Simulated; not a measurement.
# C_Sr (−1) in a 54-atom cell of SrO (Fm-3m)

Wanted: the geometry of C_Sr at charge −1 in SrO (Fm-3m), and the states that it brings. We take a cell of 54 host atoms with 1 Sr taken out and 1 C put in.

Calculated with an electronic-structure code; plane-wave PAW DFT, r2SCAN; relaxation and single points of a defect supercell at fixed charge in a uniform background.

### 1. The starting structure

The cell holds 54 atoms: 26 Sr, 27 O and 1 C. Its edges and angles: a = 10.947 Å, b = 10.947 Å, c = 10.947 Å, α = 60.0°, β = 60.0°, γ = 60.0°. It derives from SrO (space group Fm-3m). Nearest the centre at fractional (0.500, 0.500, 0.500): C27 at 0.00 Å, O30 at 2.58 Å, O36 at 2.58 Å, O52 at 2.58 Å, O48 at 2.58 Å, O46 at 2.58 Å, O34 at 2.58 Å, Sr11 at 3.65 Å. The cell carries charge −1.

Structure file:

```xyz
54
Lattice="0.0000 7.7404 7.7404 7.7404 0.0000 7.7404 7.7404 7.7404 0.0000" Properties=species:S:1:pos:R:3 pbc="T T T"
Sr    2.5801    2.5801    2.5801
O     0.0000    0.0000    0.0000
Sr    5.1603    5.1603    2.5801
O     2.5801    2.5801    0.0000
Sr    7.7404    7.7404    2.5801
O     5.1603    5.1603    0.0000
Sr    5.1603    2.5801    5.1603
O     2.5801    0.0000    2.5801
Sr    7.7404    5.1603    5.1603
O     5.1603    2.5801    2.5801
Sr   10.3205    7.7404    5.1603
O     7.7404    5.1603    2.5801
Sr    7.7404    2.5801    7.7404
O     5.1603    0.0000    5.1603
Sr   10.3205    5.1603    7.7404
O     7.7404    2.5801    5.1603
Sr   12.9007    7.7404    7.7404
O    10.3205    5.1603    5.1603
Sr    2.5801    5.1603    5.1603
O     0.0000    2.5801    2.5801
Sr    5.1603    7.7404    5.1603
O     2.5801    5.1603    2.5801
Sr    7.7404   10.3205    5.1603
O     5.1603    7.7404    2.5801
Sr    5.1603    5.1603    7.7404
O     2.5801    2.5801    5.1603
C     7.7404    7.7404    7.7404
O     5.1603    5.1603    5.1603
Sr   10.3205   10.3205    7.7404
O     7.7404    7.7404    5.1603
Sr    7.7404    5.1603   10.3205
O     5.1603    2.5801    7.7404
Sr   10.3205    7.7404   10.3205
O     7.7404    5.1603    7.7404
Sr   12.9007   10.3205   10.3205
O    10.3205    7.7404    7.7404
Sr    2.5801    7.7404    7.7404
O     0.0000    5.1603    5.1603
Sr    5.1603   10.3205    7.7404
O     2.5801    7.7404    5.1603
Sr    7.7404   12.9007    7.7404
O     5.1603   10.3205    5.1603
Sr    5.1603    7.7404   10.3205
O     2.5801    5.1603    7.7404
Sr    7.7404   10.3205   10.3205
O     5.1603    7.7404    7.7404
Sr   10.3205   12.9007   10.3205
O     7.7404   10.3205    7.7404
Sr    7.7404    7.7404   12.9007
O     5.1603    5.1603   10.3205
Sr   10.3205   10.3205   12.9007
O     7.7404    7.7404   10.3205
Sr   12.9007   12.9007   12.9007
O    10.3205   10.3205   10.3205
```

The host's dielectric constants go in as inputs: 3.86 for the electrons alone, 21.43 with the ions, computed on the host (DFPT, PBEsol, on the r2SCAN cell), and a cell off the functional's own equilibrium shifts the ionic part.

The cell's shortest repeat is 10.9 Å.

The run is spin-polarised, with the moment locked to 1 μB.

### 2. Relaxation, r2SCAN

Random displacements of about 0.05 Å break the site symmetry at the start, so that the relaxation can reach a distorted minimum if there is one. Forces are taken at one point at (¼, ¼, ¼). The cell holds 1 electron more than the neutral one, with a uniform background that keeps it neutral on the whole. The electron count is odd, so at least one spin is unpaired; this run locks the moment at 1 μB.

The input, qm1_M1.relax/input.yaml:

```yaml
crystal:
  lattice:
    - [0.0, 2.58013597, 2.58013597]
    - [2.58013597, 0.0, 2.58013597]
    - [2.58013597, 2.58013597, 0.0]
  atoms:
    - { symbol: Sr, position: [0.5, 0.5, 0.5] }
    - { symbol: O, position: [0.0, 0.0, 0.0] }
  supercell: [3, 3, 3]
  defects: [{ substitution: { at: 26, symbol: C } }]
total_charge: -1
basis:
  ecutwfc: 500
  xc_grid: 2
hamiltonian:
  xc: r2scan
  pseudopotentials: { kind: paw, paw: { folder: soft_1 } }
kpoints:
  mp_grid: { grid: [1, 1, 1], shift: [0.25, 0.25, 0.25] }
magnetization:
  spin_polarized: true
  initial_magnetization: 1
  spin_locking: { lock_magnetization: hard }
scf:
  occupations: { method: fixed }
  max_iter: 80
output:
  forces: true
  charged_corrections: { epsilon: 3.86, static_epsilon: 21.43 }
relax:
  f_tol: 0.02
  max_steps: 80
  random_displacement: { amplitude: 0.05, seed: 3465 }
checkpoint:
  write: "../qm1_M1.relax.run"
  compress: false
  write_wavefunctions: true
  write_every: 100000
```

The run is started by

```
$ dft run input.yaml --threads 8 --pin off --max-ram 15073MiB --backend cpu --events-out ev --progress --plain --runs-dir out
```

Numbers of over 12 decimals in the logs are rounded to 6 here.

The log of the run:

```text
[... repeated set-up lines and file paths are left out, and long positions are rounded to six places ...]
Warning: This run holds its total moment fixed (magnetization.spin_locking.lock_magnetization: hard) and mixes its density by anderson or broyden (scf.mixing.algorithm, typed or taken by auto). [...]
Engine: dft, aarch64-unknown-linux-gnu
Pseudopotentials: kind: paw
Pseudopotential: Sr, paw, valence charge 10, recommended cutoff 500 eV (meta_gga), soft_1/Sr.paw
Pseudopotential: O, paw, valence charge 6, recommended cutoff 500 eV (meta_gga), soft_1/O.paw
Pseudopotential: C, paw, valence charge 4, recommended cutoff 500 eV (meta_gga), soft_1/C.paw
Functional definition: r2SCAN
  parameter k0 = 0.174
  parameter k1 = 0.065
  parameter a1 = 4.9479
  exchange = r2scan_x(k0 = k0, k1 = k1, a1 = a1)
  correlation = r2scan_c
Crystal: 54 atoms, lattice volume = 927.516 Å³
Basis set: ecut = 500 eV, 23505 PW (Γ), exchange–correlation on 160×160×160 points (8 copies of the dense FFT grid, shifted against one another)
Bands: 268, of which v1, the nominal top of the filled ones, is band 214 counted from 1 (213 counted from 0)
Symmetry: 1 space group operations
k-points: 1
Non-local potential: Sr, projectors of the file, l = 0: 3, l = 1: 2, l = 2: 2
Non-local potential: O, projectors of the file, l = 0: 2, l = 1: 2, l = 2: 1
Non-local potential: C, projectors of the file, l = 0: 2, l = 1: 2, l = 2: 1
PAW form: soft (Blöchl's): semilocal exchange-correlation on the pseudo side does not see the compensation charge
PAW frozen core: Sr, regenerated for the run's functional (the file was generated under x = pbe(κ = 0.804, μ = 0.219515), c = pbe(β = 0.066725))
PAW frozen core: O, regenerated for the run's functional (the file was generated under x = pbe(κ = 0.804, μ = 0.219515), c = pbe(β = 0.066725))
PAW frozen core: C, regenerated for the run's functional (the file was generated under x = pbe(κ = 0.804, μ = 0.219515), c = pbe(β = 0.066725))
PAW one-centre angular grid: Sr, 302 points (default); XC on 160 Gauss nodes
PAW one-centre angular grid: O, 302 points (default); XC on 160 Gauss nodes
PAW one-centre angular grid: C, 302 points (default); XC on 219 of its mesh's 2255 points in the sphere
Initial density: superposition of atomic densities (chi_scale 0.1, normalization cell, long waves kept (reshape's long-wave potential 0.31 eV rms))
Starting moments: Σ|m| = 1 μB on 54 of 54 sites
Initial wavefunctions: pseudopotential atomic-orbital guess
Functional: x = r2scan, c = r2scan; τ floored in thin density (d = 2e-4 eV/Å³)
SCF iter   1: F=—  HF=-108111.278114 eV  |F-HF|=—  |Δ(HF+E_count)|=         —  Δρ=4.11e-2 (↑4.11e-2 ↓4.04e-2)  dr2=7.52e1  dr2_τ=6.15e-1  dr2_m=9.95e-3  M=1.000 μB ∫|m|=1.019 μB  β_m=1.20  ethr=3.10e-3  ⟨swp⟩=14.0  Hψ=3160  notcnv=0  defer=108
preconditioner: auto → Resta (q_TF=auto, 2.397 Å⁻¹)  ε∞=3.2  [insulator: Δε(μ)=0.009 eV  Ē_g=15.798 eV  n_scr=180 (ndim 8)  ℏωp=23.6 eV  f_vac=0.000  ε∞_Penn≈3.2]
spin=Collinear: Resta preconditioning applied to the charge; magnetization (m = ρ↑ − ρ↓) channel mixes plain (no charge-response kernel on spin).
SCF iter   2: F=—  HF=-108102.433243 eV  |F-HF|=—  |Δ(HF+E_count)|=    8.84e0  Δρ=1.69e-2 (↑1.69e-2 ↓1.69e-2)  dr2=1.70e1  dr2_τ=2.02e-1  dr2_m=7.81e-4  M=1.000 μB ∫|m|=1.108 μB  β_m=1.20  ethr=3.10e-3  ⟨swp⟩=4.0  Hψ=1129  notcnv=0  defer=104  κ⁻¹=1.0e0(r=1)
SCF iter   3: F=—  HF=-108102.865536 eV  |F-HF|=—  |Δ(HF+E_count)|=   4.32e-1  Δρ=1.73e-2 (↑1.73e-2 ↓1.02e-2)  dr2=7.13e0  dr2_τ=1.68e-1  dr2_m=4.08e-1  M=1.000 μB ∫|m|=1.210 μB  β_m=1.20  ethr=3.10e-3  ⟨swp⟩=4.0  Hψ=753  notcnv=0  defer=104  κ⁻¹=2.7e-1(r=2)
SCF iter   4: F=—  HF=-108103.610876 eV  |F-HF|=—  |Δ(HF+E_count)|=   7.45e-1  Δρ=1.12e-2 (↑1.12e-2 ↓8.51e-3)  dr2=3.55e0  dr2_τ=3.43e-2  dr2_m=9.05e-2  M=1.000 μB ∫|m|=1.174 μB  β_m=1.20  ethr=1.67e-3  ⟨swp⟩=3.0  Hψ=746  notcnv=0  defer=105  κ⁻¹=9.7e-3(r=3)
SCF iter   5: F=—  HF=-108103.777818 eV  |F-HF|=—  |Δ(HF+E_count)|=   1.67e-1  Δρ=6.95e-3 (↑6.95e-3 ↓6.55e-3)  dr2=9.00e-1  dr2_τ=6.10e-2  dr2_m=2.18e-1  M=1.000 μB ∫|m|=1.412 μB  β_m=1.20  ethr=8.32e-4  ⟨swp⟩=3.0  Hψ=857  notcnv=0  defer=105  κ⁻¹=5.2e-3(r=4)
SCF iter   6: F=—  HF=-108104.479784 eV  |F-HF|=—  |Δ(HF+E_count)|=   7.02e-1  Δρ=3.72e-3 (↑3.72e-3 ↓2.82e-3)  dr2=3.29e-1  dr2_τ=6.35e-3  dr2_m=3.45e-2  M=1.000 μB ∫|m|=1.262 μB  β_m=1.20  ethr=2.11e-4  ⟨swp⟩=2.5  Hψ=825  notcnv=0  defer=105  κ⁻¹=4.2e-3(r=5)
SCF iter   7: F=—  HF=-108104.554885 eV  |F-HF|=—  |Δ(HF+E_count)|=   7.51e-2  Δρ=1.62e-3 (↑1.62e-3 ↓1.30e-3)  dr2=6.50e-2  dr2_τ=8.90e-4  dr2_m=1.88e-3  M=1.000 μB ∫|m|=1.190 μB  β_m=1.20  ethr=7.70e-5  ⟨swp⟩=3.0  Hψ=682  notcnv=0  defer=105  κ⁻¹=4.7e-4(r=6)
SCF iter   8: F=—  HF=-108104.564676 eV  |F-HF|=—  |Δ(HF+E_count)|=   9.79e-3  Δρ=1.12e-3 (↑1.12e-3 ↓7.76e-4)  dr2=1.72e-2  dr2_τ=2.56e-4  dr2_m=7.52e-4  M=1.000 μB ∫|m|=1.182 μB  β_m=1.20  ethr=1.52e-5  ⟨swp⟩=4.5  Hψ=619  notcnv=0  defer=105  κ⁻¹=9.6e-5(r=7)
SCF iter   9: F=—  HF=-108104.573495 eV  |F-HF|=—  |Δ(HF+E_count)|=   8.82e-3  Δρ=1.11e-3 (↑1.11e-3 ↓6.05e-4)  dr2=1.38e-2  dr2_τ=9.05e-5  dr2_m=6.60e-4  M=1.000 μB ∫|m|=1.176 μB  β_m=1.20  ethr=4.03e-6  ⟨swp⟩=3.0  Hψ=746  notcnv=0  defer=105  κ⁻¹=1.0e-5(r=8)
SCF iter  10: F=—  HF=-108104.575375 eV  |F-HF|=—  |Δ(HF+E_count)|=   1.88e-3  Δρ=1.12e-3 (↑1.12e-3 ↓6.06e-4)  dr2=1.33e-2  dr2_τ=7.15e-5  dr2_m=6.18e-4  M=1.000 μB ∫|m|=1.166 μB  β_m=1.20  ethr=3.23e-6  ⟨swp⟩=3.5  Hψ=615  notcnv=0  defer=105  κ⁻¹=2.5e-6(r=8)
SCF iter  11: F=—  HF=-108104.577269 eV  |F-HF|=—  |Δ(HF+E_count)|=   1.89e-3  Δρ=1.09e-3 (↑1.09e-3 ↓6.03e-4)  dr2=1.28e-2  dr2_τ=6.49e-5  dr2_m=5.51e-4  M=1.000 μB ∫|m|=1.156 μB  β_m=1.20  ethr=3.11e-6  ⟨swp⟩=3.5  Hψ=615  notcnv=0  defer=104  κ⁻¹=4.1e-6(r=8)
SCF iter  12: F=—  HF=-108104.578229 eV  |F-HF|=—  |Δ(HF+E_count)|=   9.60e-4  Δρ=8.77e-4 (↑8.77e-4 ↓5.19e-4)  dr2=6.64e-3  dr2_τ=7.46e-5  dr2_m=1.48e-3  M=1.000 μB ∫|m|=1.113 μB  β_m=1.20  ethr=3.01e-6  ⟨swp⟩=6.5  Hψ=1041  notcnv=0  defer=105  κ⁻¹=3.1e-6(r=8)
SCF iter  13: F=—  HF=-108104.581738 eV  |F-HF|=—  |Δ(HF+E_count)|=   3.51e-3  Δρ=8.47e-4 (↑8.47e-4 ↓3.95e-4)  dr2=6.61e-3  dr2_τ=5.76e-5  dr2_m=1.05e-3  M=1.000 μB ∫|m|=1.135 μB  β_m=1.20  ethr=1.56e-6  ⟨swp⟩=5.0  Hψ=1150  notcnv=0  defer=105  κ⁻¹=2.6e-5(r=8)
SCF iter  14: F=—  HF=-108104.584479 eV  |F-HF|=—  |Δ(HF+E_count)|=   2.74e-3  Δρ=2.75e-4 (↑2.75e-4 ↓1.67e-4)  dr2=6.76e-4  dr2_τ=1.14e-5  dr2_m=2.08e-4  M=1.000 μB ∫|m|=1.116 μB  β_m=1.20  ethr=1.55e-6  ⟨swp⟩=4.5  Hψ=871  notcnv=0  defer=105  κ⁻¹=4.2e-5(r=8)
[...]
SCF iter   3: F=—  HF=-108109.555393 eV  |F-HF|=—  |Δ(HF+E_count)|=   1.51e-5  Δρ=5.81e-5 (↑5.81e-5 ↓5.74e-5)  dr2=7.16e-5  dr2_τ=8.07e-7  dr2_m=8.16e-8  M=1.000 μB ∫|m|=1.109 μB  β_m=1.20  ethr=3.77e-8  ⟨swp⟩=2.5  Hψ=734  notcnv=0  defer=101  κ⁻¹=2.1e-2(r=2)
SCF iter   4: F=—  HF=-108109.557153 eV  |F-HF|=—  |Δ(HF+E_count)|=   1.76e-3  Δρ=1.71e-5 (↑1.49e-5 ↓1.71e-5)  dr2=5.39e-6  dr2_τ=6.60e-8  dr2_m=1.97e-7  M=1.000 μB ∫|m|=1.109 μB  β_m=1.20  ethr=1.68e-8  ⟨swp⟩=3.0  Hψ=813  notcnv=0  defer=100  κ⁻¹=2.6e-3(r=3)
SCF iter   5: F=—  HF=-108109.557155 eV  |F-HF|=—  |Δ(HF+E_count)|=   2.62e-6  Δρ=8.83e-6 (↑8.83e-6 ↓8.49e-6)  dr2=1.86e-6  dr2_τ=1.77e-8  dr2_m=1.60e-8  M=1.000 μB ∫|m|=1.109 μB  β_m=1.20  ethr=1.26e-9  ⟨swp⟩=3.0  Hψ=813  notcnv=0  defer=100  κ⁻¹=6.6e-4(r=4)
SCF iter   6: F=—  HF=-108109.557156 eV  |F-HF|=—  |Δ(HF+E_count)|=   3.68e-7  Δρ=4.98e-6 (↑4.98e-6 ↓3.98e-6)  dr2=4.92e-7  dr2_τ=4.31e-9  dr2_m=9.23e-9  M=1.000 μB ∫|m|=1.109 μB  β_m=1.20  ethr=4.36e-10  ⟨swp⟩=2.0  Hψ=811  notcnv=0  defer=100  κ⁻¹=2.1e-4(r=5)
SCF iter   7: F=—  HF=-108109.557156 eV  |F-HF|=—  |Δ(HF+E_count)|=   1.47e-7  Δρ=2.27e-6 (↑2.27e-6 ↓2.16e-6)  dr2=1.08e-7  dr2_τ=7.31e-10  dr2_m=5.55e-10  M=1.000 μB ∫|m|=1.109 μB  β_m=1.20  ethr=1.15e-10  ⟨swp⟩=3.0  Hψ=838  notcnv=0  defer=100  κ⁻¹=1.9e-5(r=6)
SCF iter   8: F=-108109.557156 eV  HF=-108109.557156 eV  |F-HF|=7.68e-9  |Δ(HF+E_count)|=   1.66e-8  Δρ=1.17e-6 (↑1.02e-6 ↓1.17e-6)  dr2=2.34e-8  dr2_τ=2.48e-10  dr2_m=5.05e-10  M=1.000 μB ∫|m|=1.109 μB  ethr=2.34e-11  ⟨swp⟩=4.5  Hψ=1486  notcnv=0
SCF 15 converged in 8 iterations: F = -108109.557156 eV  dr2 = 2.34e-8
relax step  15: F+E_penalty+E_count = -108109.55715575 eV  Δ(F+E_penalty+E_count) = -2.598e-4 eV  max|allowed force component| = 8.679e-3 eV/Å  Δτ_max = 0.0070 Å  (8 SCF iters, accepted)
NSCF: frozen V_eff on 1 k-points
the band table was solved once a step of the walk had ended and its energy, with any forces and stress, was formed, with the checks that follow a solve (2878 applications of the Hamiltonian). They found nothing against the state; [...]
iter 1 solved again at ethr=5.51e-12 eV; its pass at ethr=3.10e-3 eV (dr2=2.35e-8 eV) is discarded
SCF iter   1: F=—  HF=-108109.557156 eV  |F-HF|=—  |Δ(HF+E_count)|=         —  Δρ=1.17e-6 (↑1.02e-6 ↓1.17e-6)  dr2=2.34e-8  dr2_τ=2.48e-10  dr2_m=5.05e-10  M=1.000 μB ∫|m|=1.109 μB  β_m=1.20  ethr=5.51e-12  ⟨swp⟩=2.5  Hψ=1764  notcnv=0
SCF iter   2: F=-108109.557156 eV  HF=-108109.557156 eV  |F-HF|=4.74e-9  |Δ(HF+E_count)|=   6.72e-9  Δρ=8.09e-7 (↑6.35e-7 ↓8.09e-7)  dr2=1.05e-8  dr2_τ=1.13e-10  dr2_m=2.54e-10  M=1.000 μB ∫|m|=1.109 μB  ethr=5.49e-12  ⟨swp⟩=3.0  Hψ=1058  notcnv=0
SCF 16 converged in 2 iterations: F = -108109.557156 eV  dr2 = 1.05e-8
NSCF: frozen V_eff on 1 k-points
the band table was solved once a step of the walk had ended and its energy, with any forces and stress, was formed, with the checks that follow a solve (1907 applications of the Hamiltonian). They found nothing against the state; [...]
SCF converged after 2 iterations
Stability not checked: this state was not tested for a lower state beside it, because the mixer in use, unlike msr1, does not test its closes by its own steps (another_mixer; see scf.mixing.algorithm and scf.lower_state_search)
Magnetization: 1.0000 μB (214.0000 up, 213.0000 down)
Absolute magnetization: 1.1089 μB (∫|ρ↑−ρ↓|, with the PAW one-centre terms)
Spin contamination: 0.0058 ħ² per cell (⟨S²⟩ above its minimum at these occupations)
Per-site moments (μB) at R_I (Å): [(3.953900194930833e-5, 1.057341), (-0.00016058, 1.009791), (1.633615207048255e-5, 1.060105), [... 51 left out ...]
Free energy (F): -108109.557156 eV
Harris-Foulkes:  -108109.557156 eV  (|F-HF|=4.74e-9)
Internal energy: -108109.557156 eV  (E = F + TS)
E sigma→0 (E₀):  -108109.557156 eV
Fermi energy:    9.025950 (↑ 9.025950, ↓ 7.505003) eV
--- Per-component energies (eV) ---
  E_band       = -1986.942970
  E_kinetic    = 10814.140681
  E_local      = -24292.845323  (includes V_loc(G=0)·N_el)
  E_nonlocal   = 7471.826955
  E_hartree    = 6644.143446
  E_xc         = -6314.385844
  E_vxc        = -7347.617184  (∫ρ·V_xc dr)
  E_paw        = -75050.968940  (= ΣΔE_a)
  E_vpaw       = -2343.148853  (= ΣTr[D̂ρ^β])
  E_aug_tail   = 0.007300  (compensation charges beyond the density's cutoff)
  E_vtau       = 422.406546  (kinetic-family band-sum trace: ∫τ·v_τ [+ j·A + Jᵃ·Aᵃ] dr)
  E_ewald      = -27376.791305
  E_core_change = -4.684125  (= ΣΔE_core)
  E_smearing   = -0.000000  (= −TS)
  E_closure    = 0.000000  (closes the sum)
  E_deformation_potential = -18.131654  (in the stress; not in F)
  Σ components = -108109.557156   (vs F -108109.557156, Δ=0.00e0)
--- Forces (eV/Å), atoms counted from 1 ---
  atom   1  Sr     0.00104809    -0.00033828     0.00040968
  atom   2  O     -0.00206063     0.00174547    -0.00056244
  [... 6 atoms left out ...]
  atom   9  Sr    -0.00032401    -0.00072567     0.00027319
  [... 1 atom left out ...]
  atom  11  Sr     0.00108594    -0.00029195     0.00344649
  [... 3 atoms left out ...]
  atom  15  Sr    -0.00102594     0.00007833     0.00037621
  [... 11 atoms left out ...]
  atom  27  C     -0.00044159     0.00281998     0.00346707
  [... 2 atoms left out ...]
  atom  30  O      0.00061954    -0.00371496    -0.00566638
  [... 3 atoms left out ...]
  atom  34  O      0.00123843     0.00332095     0.00142129
  [... 1 atom left out ...]
  atom  36  O     -0.00272955     0.00319534     0.00013441
  [... 9 atoms left out ...]
  atom  46  O     -0.00110148     0.00036968    -0.00043296
  [... 1 atom left out ...]
  atom  48  O      0.00303932    -0.00254277     0.00046384
  [... 3 atoms left out ...]
  atom  52  O      0.00079407     0.00301471    -0.00107322
  [... 2 atoms left out ...]
  max |Σ_I F_I| component: 2.11e-3 eV/Å
--- Charged-cell corrections in eV (Makov–Payne, q = -1.000 e, ε = 21.430) ---
  F (periodic)     = -108109.557156  (uncorrected; the corrections below are reported, never added to it)
  E_corr1          = +0.099502  (monopole, q²α_M/2εL)
  F Makov-Payne    = -108109.457654  (F + E_corr1; no measured alignment; for a localised charge, not one spread in a band: unchecked)
  no potential alignment in this run, which stands beside a crystal: run the host's input off dft write-host-input, and read the two finished runs by dft place-levels (neither reads a slab, a wire or a sheet, whose cell leaves a vacuum)
--- Band table (eV) ---
  k-point 0 ↑: bands = ["-26.3182", "-26.2938", "-26.2668", "-26.2603", [... 260 left out ...] "15.2788", "15.3110", "15.3559", "15.4968"]
  k-point 0 ↓: bands = ["-26.3170", "-26.2931", "-26.2601", "-26.2552", [... 260 left out ...] "15.2931", "15.3228", "15.3669", "15.5297"]
--- Relaxed structure (15 steps of the walk, 14 accepted, 0 SCFs on fresh bases) ---
  F+E_penalty+E_count = -108109.55715575 eV   max|allowed force component| = 8.679e-3 eV/Å
  atoms:
    - { symbol: Sr, position: [0.165909, 0.168477, 0.162606] }
    - { symbol: O, position: [-0.005019, 0.005219, -0.005403] }
    [... 6 atoms left out ...]
    - { symbol: Sr, position: [0.173637, 0.500555, 0.498673] }
    [... 1 atom left out ...]
    - { symbol: Sr, position: [0.175372, 0.500068, 0.822359] }
    [... 3 atoms left out ...]
    - { symbol: Sr, position: [0.178179, 0.822175, 0.497856] }
    [... 11 atoms left out ...]
    - { symbol: C, position: [0.588969, 0.411617, 0.593354] }
    [... 2 atoms left out ...]
    - { symbol: O, position: [0.310977, 0.318570, 0.680091] }
    [... 3 atoms left out ...]
    - { symbol: O, position: [0.318284, 0.681917, 0.317403] }
    [... 1 atom left out ...]
    - { symbol: O, position: [0.319071, 0.681158, 0.682402] }
    [... 9 atoms left out ...]
    - { symbol: O, position: [0.682729, 0.317595, 0.319845] }
    [... 1 atom left out ...]
    - { symbol: O, position: [0.674718, 0.325438, 0.669246] }
    [... 3 atoms left out ...]
    - { symbol: O, position: [0.681538, 0.689545, 0.308986] }
    [... 2 atoms left out ...]
```

Elapsed: 7.6 min, on 8 threads of Arm Neoverse V1, shared host; peak memory 3.9 GiB.

Step by step:

```tsv
step	energy less that of the first step (eV)	largest force component (eV/Å)
1	0.0000	1.6774
2	-1.0796	0.8073
3	-1.5923	0.7531
4	-1.8960	1.4463
5	-2.4346	2.3475
6	-3.3345	3.4444
7	-4.4051	1.8134
8	-4.1277	11.4889
9	-4.7570	1.5385
10	-4.8830	0.3415
11	-4.9539	0.3874
12	-4.9673	0.0701
13	-4.9700	0.0728
14	-4.9717	0.0187
15	-4.9720	0.0087
```

Relaxation step 8 was tried and not accepted.

The atoms that moved most (Å, from the sites as typed, ahead of the random displacement, the mean shift of all atoms taken out):

```tsv
atom	dx	dy	dz	length
C27	0.044	1.415	0.002	1.415
O52	-0.006	-0.070	0.290	0.298
O30	-0.005	-0.066	-0.290	0.297
O36	0.239	0.015	-0.001	0.240
O34	0.000	-0.236	-0.001	0.236
O46	-0.221	0.023	0.000	0.222
Sr29	0.181	-0.043	0.000	0.186
Sr39	-0.177	-0.039	0.000	0.181
```

The largest force component ends at 0.0087 eV/Å, within the tolerance of 0.02 eV/Å. The energy fell by 4.97 eV, counted from the randomly displaced start.

Neighbours of C27 at the end:

```tsv
atom	distance (Å)
O48	1.254
Sr45	2.885
Sr23	2.889
Sr29	2.940
Sr39	3.019
O36	3.109
O46	3.167
O52	3.230
O30	3.231
```

Among the atoms that came to bonding distance: O48–C27 1.25 Å (from 2.58).

(Continued in part 2 of 2.)

[Logs are printed without paths, hosts, clocks, repeated set-up lines and the standing remarks that a program may print on its own settings, such as how far it seeks lower states.]

[Hosts, paths, dates, database ids (printed as entryN), source tags and the programs' standing remarks are cut or masked in the printed files.]

[A defect's name tells the site on which it was built; relaxed atoms can leave that site.]

[For some hosts the program warned that the k-mesh of the response run may be too coarse for force constants and the static dielectric constant; such warnings are not shown here.]
